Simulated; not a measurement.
**P_Si (+1) in a 108-atom cell of SiC (P6_3mc)**

Wanted: the geometry of P_Si at charge +1 in SiC (P6_3mc), and the states that it brings. We take a cell of 108 host atoms with 1 Si taken out and 1 P put in.

Method: plane-wave PAW DFT, r2SCAN; relaxation and single points of a defect supercell at fixed charge in a uniform background.

## Step 1: The starting structure

The cell holds 108 atoms: 53 Si, 54 C and 1 P. Cell: a = 9.236 Å, b = 9.236 Å, c = 15.108 Å, α = 90.0°, β = 90.0°, γ = 120.0°. It derives from SiC (space group P6_3mc). Nearest the centre at fractional (0.667, 0.667, 0.500): P101 at 0.00 Å, C71 at 1.89 Å, C107 at 1.89 Å, C59 at 1.89 Å, C104 at 1.89 Å, Si77 at 3.08 Å, Si53 at 3.08 Å, Si5 at 3.08 Å. The cell carries charge +1.

Screening for the image-charge correction: ε∞ = (7.09, 7.09, 7.35), ε0 = (10.43, 10.43, 10.95), computed on the host (DFPT, PBEsol, on the r2SCAN cell), and a cell off the functional's own equilibrium shifts the ionic part.

The cell's shortest repeat is 9.2 Å.

## Step 2: Geometry, r2SCAN

Each atom starts 0.05 Å or so off its site in a random direction: a symmetric start keeps its symmetry, and would miss off-centre moves and Jahn–Teller distortions. Forces are taken at one point at (¼, ¼, ¼). The cell holds 1 electron fewer than the neutral one, with a uniform background that keeps it neutral on the whole.

The input, qp1.relax/input.yaml:

```yaml
crystal:
  lattice:
    - [3.07866498, 0.0, 0.0]
    - [-1.53933249, 2.66620208, 0.0]
    - [0.0, 0.0, 15.1078644]
  atoms:
    - { symbol: Si, position: [0.33333333, 0.66666667, 0.8329854] }
    - { symbol: Si, position: [0.66666667, 0.33333333, 0.3329854] }
    - { symbol: Si, position: [0.66666667, 0.33333333, 0.66650102] }
    - { symbol: Si, position: [0.33333333, 0.66666667, 0.16650102] }
    - { symbol: Si, position: [0.0, 0.0, 0.49972248] }
    - { symbol: Si, position: [0.0, 0.0, 0.99972248] }
    - { symbol: C, position: [0.0, 0.0, 0.87436694] }
    - { symbol: C, position: [0.0, 0.0, 0.37436694] }
    - { symbol: C, position: [0.33333333, 0.66666667, 0.70799668] }
    - { symbol: C, position: [0.66666667, 0.33333333, 0.20799668] }
    - { symbol: C, position: [0.66666667, 0.33333333, 0.54152848] }
    - { symbol: C, position: [0.33333333, 0.66666667, 0.04152848] }
  supercell: [3, 3, 1]
  defects: [{ substitution: { at: 100, symbol: P } }]
total_charge: 1
basis:
  ecutwfc: 500
  xc_grid: 2
hamiltonian:
  xc: r2scan
  pseudopotentials: { kind: paw, paw: { folder: soft_1 } }
kpoints:
  mp_grid: { grid: [1, 1, 1], shift: [0.25, 0.25, 0.25] }
scf:
  occupations: { method: fixed }
  max_iter: 60
output:
  forces: true
  charged_corrections:
    epsilon: [7.09, 7.09, 7.35]
    static_epsilon: [10.43, 10.43, 10.95]
relax:
  f_tol: 0.02
  max_steps: 80
  random_displacement: { amplitude: 0.05, seed: 7289 }
checkpoint:
  write: "../qp1.relax.run"
  compress: false
  write_wavefunctions: true
  write_every: 100000
```

The run is started by

```console
> dft run input.yaml --threads 4 --pin off --max-ram 15073MiB --backend cpu --events-out ev --progress --plain --runs-dir out
```

Numbers of over 12 decimals in the logs are rounded to 6 here.

The program printed:

```text
[... repeated set-up lines and file paths are left out, and long positions are rounded to six places ...]
Engine: dft, aarch64-unknown-linux-gnu
Pseudopotentials: kind: paw
Pseudopotential: Si, paw, valence charge 4, recommended cutoff 500 eV (meta_gga), soft_1/Si.paw
Pseudopotential: C, paw, valence charge 4, recommended cutoff 500 eV (meta_gga), soft_1/C.paw
Pseudopotential: P, paw, valence charge 5, recommended cutoff 500 eV (meta_gga), soft_1/P.paw
Functional definition: r2SCAN
  parameter k0 = 0.174
  parameter k1 = 0.065
  parameter a1 = 4.9479
  exchange = r2scan_x(k0 = k0, k1 = k1, a1 = a1)
  correlation = r2scan_c
Crystal: 108 atoms, lattice volume = 1116.095 Å³
Basis set: ecut = 500 eV, 28399 PW (Γ), exchange–correlation on 144×144×240 points (8 copies of the dense FFT grid, shifted against one another)
Bands: 324, of which v1, the nominal top of the filled ones, is band 216 counted from 1 (215 counted from 0)
Symmetry: 1 space group operations
k-points: 1
Non-local potential: Si, projectors of the file, l = 0: 2, l = 1: 2, l = 2: 1
Non-local potential: C, projectors of the file, l = 0: 2, l = 1: 2, l = 2: 1
Non-local potential: P, projectors of the file, l = 0: 2, l = 1: 2, l = 2: 1
PAW form: soft (Blöchl's): semilocal exchange-correlation on the pseudo side does not see the compensation charge
PAW frozen core: Si, regenerated for the run's functional (the file was generated under x = pbe(κ = 0.804, μ = 0.219515), c = pbe(β = 0.066725))
PAW frozen core: C, regenerated for the run's functional (the file was generated under x = pbe(κ = 0.804, μ = 0.219515), c = pbe(β = 0.066725))
PAW frozen core: P, regenerated for the run's functional (the file was generated under x = pbe(κ = 0.804, μ = 0.219515), c = pbe(β = 0.066725))
PAW one-centre angular grid: Si, 302 points (default); XC on 160 Gauss nodes
PAW one-centre angular grid: C, 302 points (default); XC on 219 of its mesh's 2255 points in the sphere
PAW one-centre angular grid: P, 302 points (default); XC on 160 Gauss nodes
Initial density: superposition of atomic densities (chi_scale 0.1, normalization cell, long waves kept (reshape's long-wave potential 0.10 eV rms))
Initial wavefunctions: pseudopotential atomic-orbital guess
Functional: x = r2scan, c = r2scan; τ floored in thin density (d = 2e-4 eV/Å³)
SCF iter   1: F=—  HF=-48323.177749 eV  |F-HF|=—  |Δ(HF+E_count)|=         —  Δρ=1.34e-1  dr2=2.50e2  dr2_τ=2.76e1  ethr=3.10e-3  ⟨swp⟩=5.0  Hψ=1112  notcnv=0  defer=104
preconditioner: auto → Resta (q_TF=auto, 2.329 Å⁻¹)  ε∞=3.9  [insulator: Δε(μ)=4.308 eV  Ē_g=13.675 eV  n_scr=244 (ndim 8)  ℏωp=23.1 eV  f_vac=0.000  ε∞_Penn≈3.9]
SCF iter   2: F=—  HF=-48260.435331 eV  |F-HF|=—  |Δ(HF+E_count)|=    6.27e1  Δρ=4.91e-2  dr2=2.55e1  dr2_τ=2.84e0  ethr=3.10e-3  ⟨swp⟩=3.0  Hψ=676  notcnv=0  defer=104
SCF iter   3: F=—  HF=-48261.892659 eV  |F-HF|=—  |Δ(HF+E_count)|=    1.46e0  Δρ=1.89e-2  dr2=2.64e0  dr2_τ=8.58e-2  ethr=3.10e-3  ⟨swp⟩=3.0  Hψ=502  notcnv=0  defer=104
SCF iter   4: F=—  HF=-48262.386365 eV  |F-HF|=—  |Δ(HF+E_count)|=   4.94e-1  Δρ=1.67e-3  dr2=2.70e-2  dr2_τ=3.00e-3  ethr=6.10e-4  ⟨swp⟩=3.0  Hψ=439  notcnv=0  defer=106
SCF iter   5: F=—  HF=-48262.389975 eV  |F-HF|=—  |Δ(HF+E_count)|=   3.61e-3  Δρ=4.70e-4  dr2=2.65e-3  dr2_τ=1.50e-4  ethr=6.25e-6  ⟨swp⟩=4.0  Hψ=389  notcnv=0  defer=106
SCF iter   6: F=—  HF=-48262.390209 eV  |F-HF|=—  |Δ(HF+E_count)|=   2.34e-4  Δρ=1.14e-4  dr2=1.83e-4  dr2_τ=1.34e-5  ethr=6.12e-7  ⟨swp⟩=2.0  Hψ=448  notcnv=0  defer=106
SCF iter   7: F=—  HF=-48262.390242 eV  |F-HF|=—  |Δ(HF+E_count)|=   3.27e-5  Δρ=3.36e-5  dr2=1.48e-5  dr2_τ=1.27e-6  ethr=4.24e-8  ⟨swp⟩=2.0  Hψ=437  notcnv=0  defer=106
SCF iter   8: F=-48262.390243 eV  HF=-48262.390243 eV  |F-HF|=1.28e-7  |Δ(HF+E_count)|=   1.06e-6  Δρ=8.33e-6  dr2=8.27e-7  dr2_τ=8.50e-8  ethr=2.31e-9  ⟨swp⟩=4.0  Hψ=922  notcnv=0
SCF 1 converged in 8 iterations: F = -48262.390243 eV  dr2 = 8.27e-7
  greatest PAW one-centre occupation: 0.748 electrons in one spin orbital (limit 2), on the P atom at site 100 (counted from 0), in its partial waves of l = 0
relax step   1: F+E_penalty+E_count = -48262.39024262 eV  Δ(F+E_penalty+E_count) = +0.000e0 eV  max|allowed force component| = 2.727e0 eV/Å  Δτ_max = 0.0000 Å  (8 SCF iters, dr2 threshold 1.00e-5 eV, accepted)
[... the SCF cycles and remarks between the steps are left out from here to the last step ...]
relax step   2: F+E_penalty+E_count = -48265.23672229 eV  Δ(F+E_penalty+E_count) = -2.846e0 eV  max|allowed force component| = 1.211e0 eV/Å  Δτ_max = 0.0703 Å  (6 SCF iters, dr2 threshold 1.00e-4 eV, accepted)
relax step   3: F+E_penalty+E_count = -48266.15767736 eV  Δ(F+E_penalty+E_count) = -9.210e-1 eV  max|allowed force component| = 2.083e-1 eV/Å  Δτ_max = 0.0537 Å  (5 SCF iters, dr2 threshold 9.16e-5 eV, accepted)
relax step   4: F+E_penalty+E_count = -48266.16441998 eV  Δ(F+E_penalty+E_count) = -6.743e-3 eV  max|allowed force component| = 9.038e-2 eV/Å  Δτ_max = 0.0128 Å  (5 SCF iters, dr2 threshold 2.71e-6 eV, accepted)
relax step   5: F+E_penalty+E_count = -48266.16631973 eV  Δ(F+E_penalty+E_count) = -1.900e-3 eV  max|allowed force component| = 2.837e-2 eV/Å  Δτ_max = 0.0038 Å  (5 SCF iters, dr2 threshold 5.11e-7 eV, accepted)
SCF iter   1: F=—  HF=-48266.167288 eV  |F-HF|=—  |Δ(HF+E_count)|=         —  Δρ=2.84e-4  dr2=8.60e-4  dr2_τ=1.08e-3  ethr=4.74e-6  ⟨swp⟩=5.0  Hψ=526  notcnv=0  defer=106
SCF iter   2: F=—  HF=-48266.167235 eV  |F-HF|=—  |Δ(HF+E_count)|=   5.36e-5  Δρ=1.68e-4  dr2=2.75e-4  dr2_τ=1.42e-6  ethr=1.99e-7  ⟨swp⟩=2.0  Hψ=536  notcnv=0  defer=106
SCF iter   3: F=—  HF=-48266.167160 eV  |F-HF|=—  |Δ(HF+E_count)|=   7.45e-5  Δρ=2.08e-5  dr2=2.87e-6  dr2_τ=2.41e-7  ethr=6.38e-8  ⟨swp⟩=2.0  Hψ=426  notcnv=0  defer=105
SCF iter   4: F=—  HF=-48266.166738 eV  |F-HF|=—  |Δ(HF+E_count)|=   4.23e-4  Δρ=6.40e-6  dr2=2.72e-7  dr2_τ=1.54e-8  ethr=6.65e-10  ⟨swp⟩=2.0  Hψ=437  notcnv=0  defer=103
SCF iter   5: F=-48266.166738 eV  HF=-48266.166738 eV  |F-HF|=7.37e-9  |Δ(HF+E_count)|=   2.13e-7  Δρ=1.22e-6  dr2=1.92e-8  dr2_τ=1.86e-9  ethr=2.31e-11  ⟨swp⟩=4.0  Hψ=922  notcnv=0
SCF 6 converged in 5 iterations: F = -48266.166738 eV  dr2 = 1.92e-8
relax step   6: F+E_penalty+E_count = -48266.16673785 eV  Δ(F+E_penalty+E_count) = -4.181e-4 eV  max|allowed force component| = 5.270e-3 eV/Å  Δτ_max = 0.0031 Å  (5 SCF iters, accepted)
NSCF: frozen V_eff on 1 k-points
the band table was solved once a step of the walk had ended and its energy, with any forces and stress, was formed, with the checks that follow a solve (1768 applications of the Hamiltonian). They found nothing against the state; [...]
iter 1 solved again at ethr=4.47e-12 eV; its pass at ethr=3.10e-3 eV (dr2=1.93e-8 eV) is discarded
SCF iter   1: F=—  HF=-48266.166738 eV  |F-HF|=—  |Δ(HF+E_count)|=         —  Δρ=1.22e-6  dr2=1.93e-8  dr2_τ=1.86e-9  ethr=4.47e-12  ⟨swp⟩=1.0  Hψ=900  notcnv=0
SCF iter   2: F=-48266.166738 eV  HF=-48266.166738 eV  |F-HF|=9.46e-10  |Δ(HF+E_count)|=   1.70e-9  Δρ=5.80e-7  dr2=3.28e-9  dr2_τ=1.59e-10  ethr=4.47e-12  ⟨swp⟩=3.0  Hψ=748  notcnv=0
SCF 7 converged in 2 iterations: F = -48266.166738 eV  dr2 = 3.28e-9
NSCF: frozen V_eff on 1 k-points
the band table was solved once a step of the walk had ended and its energy, with any forces and stress, was formed, with the checks that follow a solve (1052 applications of the Hamiltonian). They found nothing against the state; [...]
SCF converged after 2 iterations
Free energy (F): -48266.166738 eV
Harris-Foulkes:  -48266.166738 eV  (|F-HF|=9.46e-10)
Internal energy: -48266.166738 eV  (E = F + TS)
E sigma→0 (E₀):  -48266.166738 eV
Fermi energy:    9.139723 eV
--- Per-component energies (eV) ---
  E_band       = 1358.532056
  E_kinetic    = 7216.374751
  E_local      = -5157.781193  (includes V_loc(G=0)·N_el)
  E_nonlocal   = 2382.784216
  E_hartree    = 1745.277757
  E_xc         = -5481.821278
  E_vxc        = -6360.554268  (∫ρ·V_xc dr)
  E_paw        = -33520.216892  (= ΣΔE_a)
  E_vpaw       = -508.891049  (= ΣTr[D̂ρ^β])
  E_aug_tail   = 0.000783  (compensation charges beyond the density's cutoff)
  E_vtau       = 296.043426  (kinetic-family band-sum trace: ∫τ·v_τ [+ j·A + Jᵃ·Aᵃ] dr)
  E_ewald      = -15445.305296
  E_core_change = -5.479586  (= ΣΔE_core)
  E_smearing   = -0.000000  (= −TS)
  E_closure    = -0.000000  (closes the sum)
  E_deformation_potential = 18.074093  (in the stress; not in F)
  Σ components = -48266.166738   (vs F -48266.166738, Δ=0.00e0)
--- Forces (eV/Å), atoms counted from 1 ---
  atom   1  Si    -0.00099171    -0.00104431    -0.00043569
  atom   2  Si     0.00481806    -0.00260367    -0.00165953
  [... 2 atoms left out ...]
  atom   5  Si    -0.00105351     0.00038262    -0.00121485
  [... 47 atoms left out ...]
  atom  53  Si    -0.00033998     0.00036647    -0.00032007
  [... 5 atoms left out ...]
  atom  59  C      0.00215326    -0.00161645    -0.00175696
  [... 5 atoms left out ...]
  atom  65  Si     0.00000536     0.00118159    -0.00091403
  [... 5 atoms left out ...]
  atom  71  C      0.00251955    -0.00083753    -0.00318970
  [... 5 atoms left out ...]
  atom  77  Si    -0.00128617    -0.00112426    -0.00121535
  [... 11 atoms left out ...]
  atom  89  Si    -0.00299316     0.00084796    -0.00173234
  [... 11 atoms left out ...]
  atom 101  P     -0.00214808     0.00120988    -0.00065498
  [... 2 atoms left out ...]
  atom 104  C     -0.00280182     0.00132029     0.00150410
  [... 2 atoms left out ...]
  atom 107  C      0.00177491    -0.00027845    -0.00275419
  [... 1 atom left out ...]
  max |Σ_I F_I| component: 9.19e-2 eV/Å
--- Charged-cell corrections in eV (Makov–Payne, q = +1.000 e, ε = [10.430, 10.430, 10.950]) ---
  F (periodic)     = -48266.166738  (uncorrected; the corrections below are reported, never added to it)
  E_corr1          = +0.166523  (monopole, q²α_M/2ε̄L, of the cell on which ε is isotropic)
  F Makov-Payne    = -48266.000215  (F + E_corr1; no measured alignment; for a localised charge, not one spread in a band: unchecked)
  no potential alignment in this run, which stands beside a crystal: run the host's input off dft write-host-input, and read the two finished runs by dft place-levels (neither reads a slab, a wire or a sheet, whose cell leaves a vacuum)
--- Band table (eV) ---
  k-point 0: bands = ["-7.0608", "-6.2684", "-6.0783", "-5.9334", [... 316 left out ...] "18.0701", "18.0851", "18.1389", "18.1574"]
--- Relaxed structure (6 steps of the walk, 6 accepted, 0 SCFs on fresh bases) ---
  F+E_penalty+E_count = -48266.16673785 eV   max|allowed force component| = 5.270e-3 eV/Å
  atoms:
    - { symbol: Si, position: [0.111940, 0.222096, 0.833587] }
    - { symbol: Si, position: [0.222262, 0.111702, 0.332688] }
    [... 2 atoms left out ...]
    - { symbol: Si, position: [1.272306308132149e-6, 0.002742, 0.499115] }
    [... 47 atoms left out ...]
    - { symbol: Si, position: [0.331323, 0.334076, 0.499108] }
    [... 5 atoms left out ...]
    - { symbol: C, position: [0.559133, 0.451746, 0.540672] }
    [... 5 atoms left out ...]
    - { symbol: Si, position: [0.331569, 0.665364, 0.499141] }
    [... 5 atoms left out ...]
    - { symbol: C, position: [0.559118, 0.774988, 0.540684] }
    [... 5 atoms left out ...]
    - { symbol: Si, position: [0.668711, 0.002513, 0.499144] }
    [... 11 atoms left out ...]
    - { symbol: Si, position: [0.668672, 0.334204, 0.499136] }
    [... 11 atoms left out ...]
    - { symbol: P, position: [0.666790, 0.667307, 0.500135] }
    [... 2 atoms left out ...]
    - { symbol: C, position: [0.666442, 0.667540, 0.378833] }
    [... 2 atoms left out ...]
    - { symbol: C, position: [0.882368, 0.774953, 0.540680] }
    [... 1 atom left out ...]
```

Wall time 2.6 min (4 threads of Arm Neoverse V2, shared host); peak memory 3 GiB; 10 min of CPU time.

Step by step:

| step | energy less that of the first step (eV) | largest force component (eV/Å) |
| --- | --- | --- |
| 1 | 0.0000 | 2.7273 |
| 2 | -2.8465 | 1.2105 |
| 3 | -3.7674 | 0.2083 |
| 4 | -3.7742 | 0.0904 |
| 5 | -3.7761 | 0.0284 |
| 6 | -3.7765 | 0.0053 |

The atoms that moved most (Å, from the sites as typed, ahead of the random displacement, the mean shift of all atoms taken out):

```csv
atom,dx,dy,dz,length
C104,-0.008,0.005,0.063,0.064
C59,-0.003,0.056,-0.017,0.059
C107,-0.049,-0.025,-0.017,0.058
C71,0.043,-0.025,-0.017,0.053
Si53,-0.024,0.004,-0.014,0.028
Si5,-0.015,0.020,-0.014,0.028
Si62,-0.020,0.011,0.002,0.023
Si77,0.005,0.018,-0.013,0.023
```

The largest force component ends at 0.0053 eV/Å, within the tolerance of 0.02 eV/Å. The energy fell by 3.78 eV, counted from the randomly displaced start.

Neighbours of P101 at the end:

| atom | distance (Å) |
| --- | --- |
| C71 | 1.828 |
| C59 | 1.830 |
| C107 | 1.830 |
| C104 | 1.833 |
| Si29 | 3.085 |
| Si89 | 3.085 |
| Si77 | 3.087 |
| Si65 | 3.087 |
| Si63 | 3.088 |
| Si5 | 3.088 |
| Si53 | 3.088 |
| Si98 | 3.091 |
| Si50 | 3.092 |
| Si99 | 3.092 |
| Si51 | 3.092 |
| Si62 | 3.093 |

(Part 1 of 2 ends here.)

[Logs are printed without paths, hosts, clocks, repeated set-up lines and the standing remarks that a program may print on its own settings, such as how far it seeks lower states.]

[Hosts, paths, dates, database ids (printed as entryN), source tags and the programs' standing remarks are cut or masked in the printed files.]

[A defect's name tells the site on which it was built; relaxed atoms can leave that site.]

[For some hosts the program warned that the k-mesh of the response run may be too coarse for force constants and the static dielectric constant; such warnings are not shown here.]
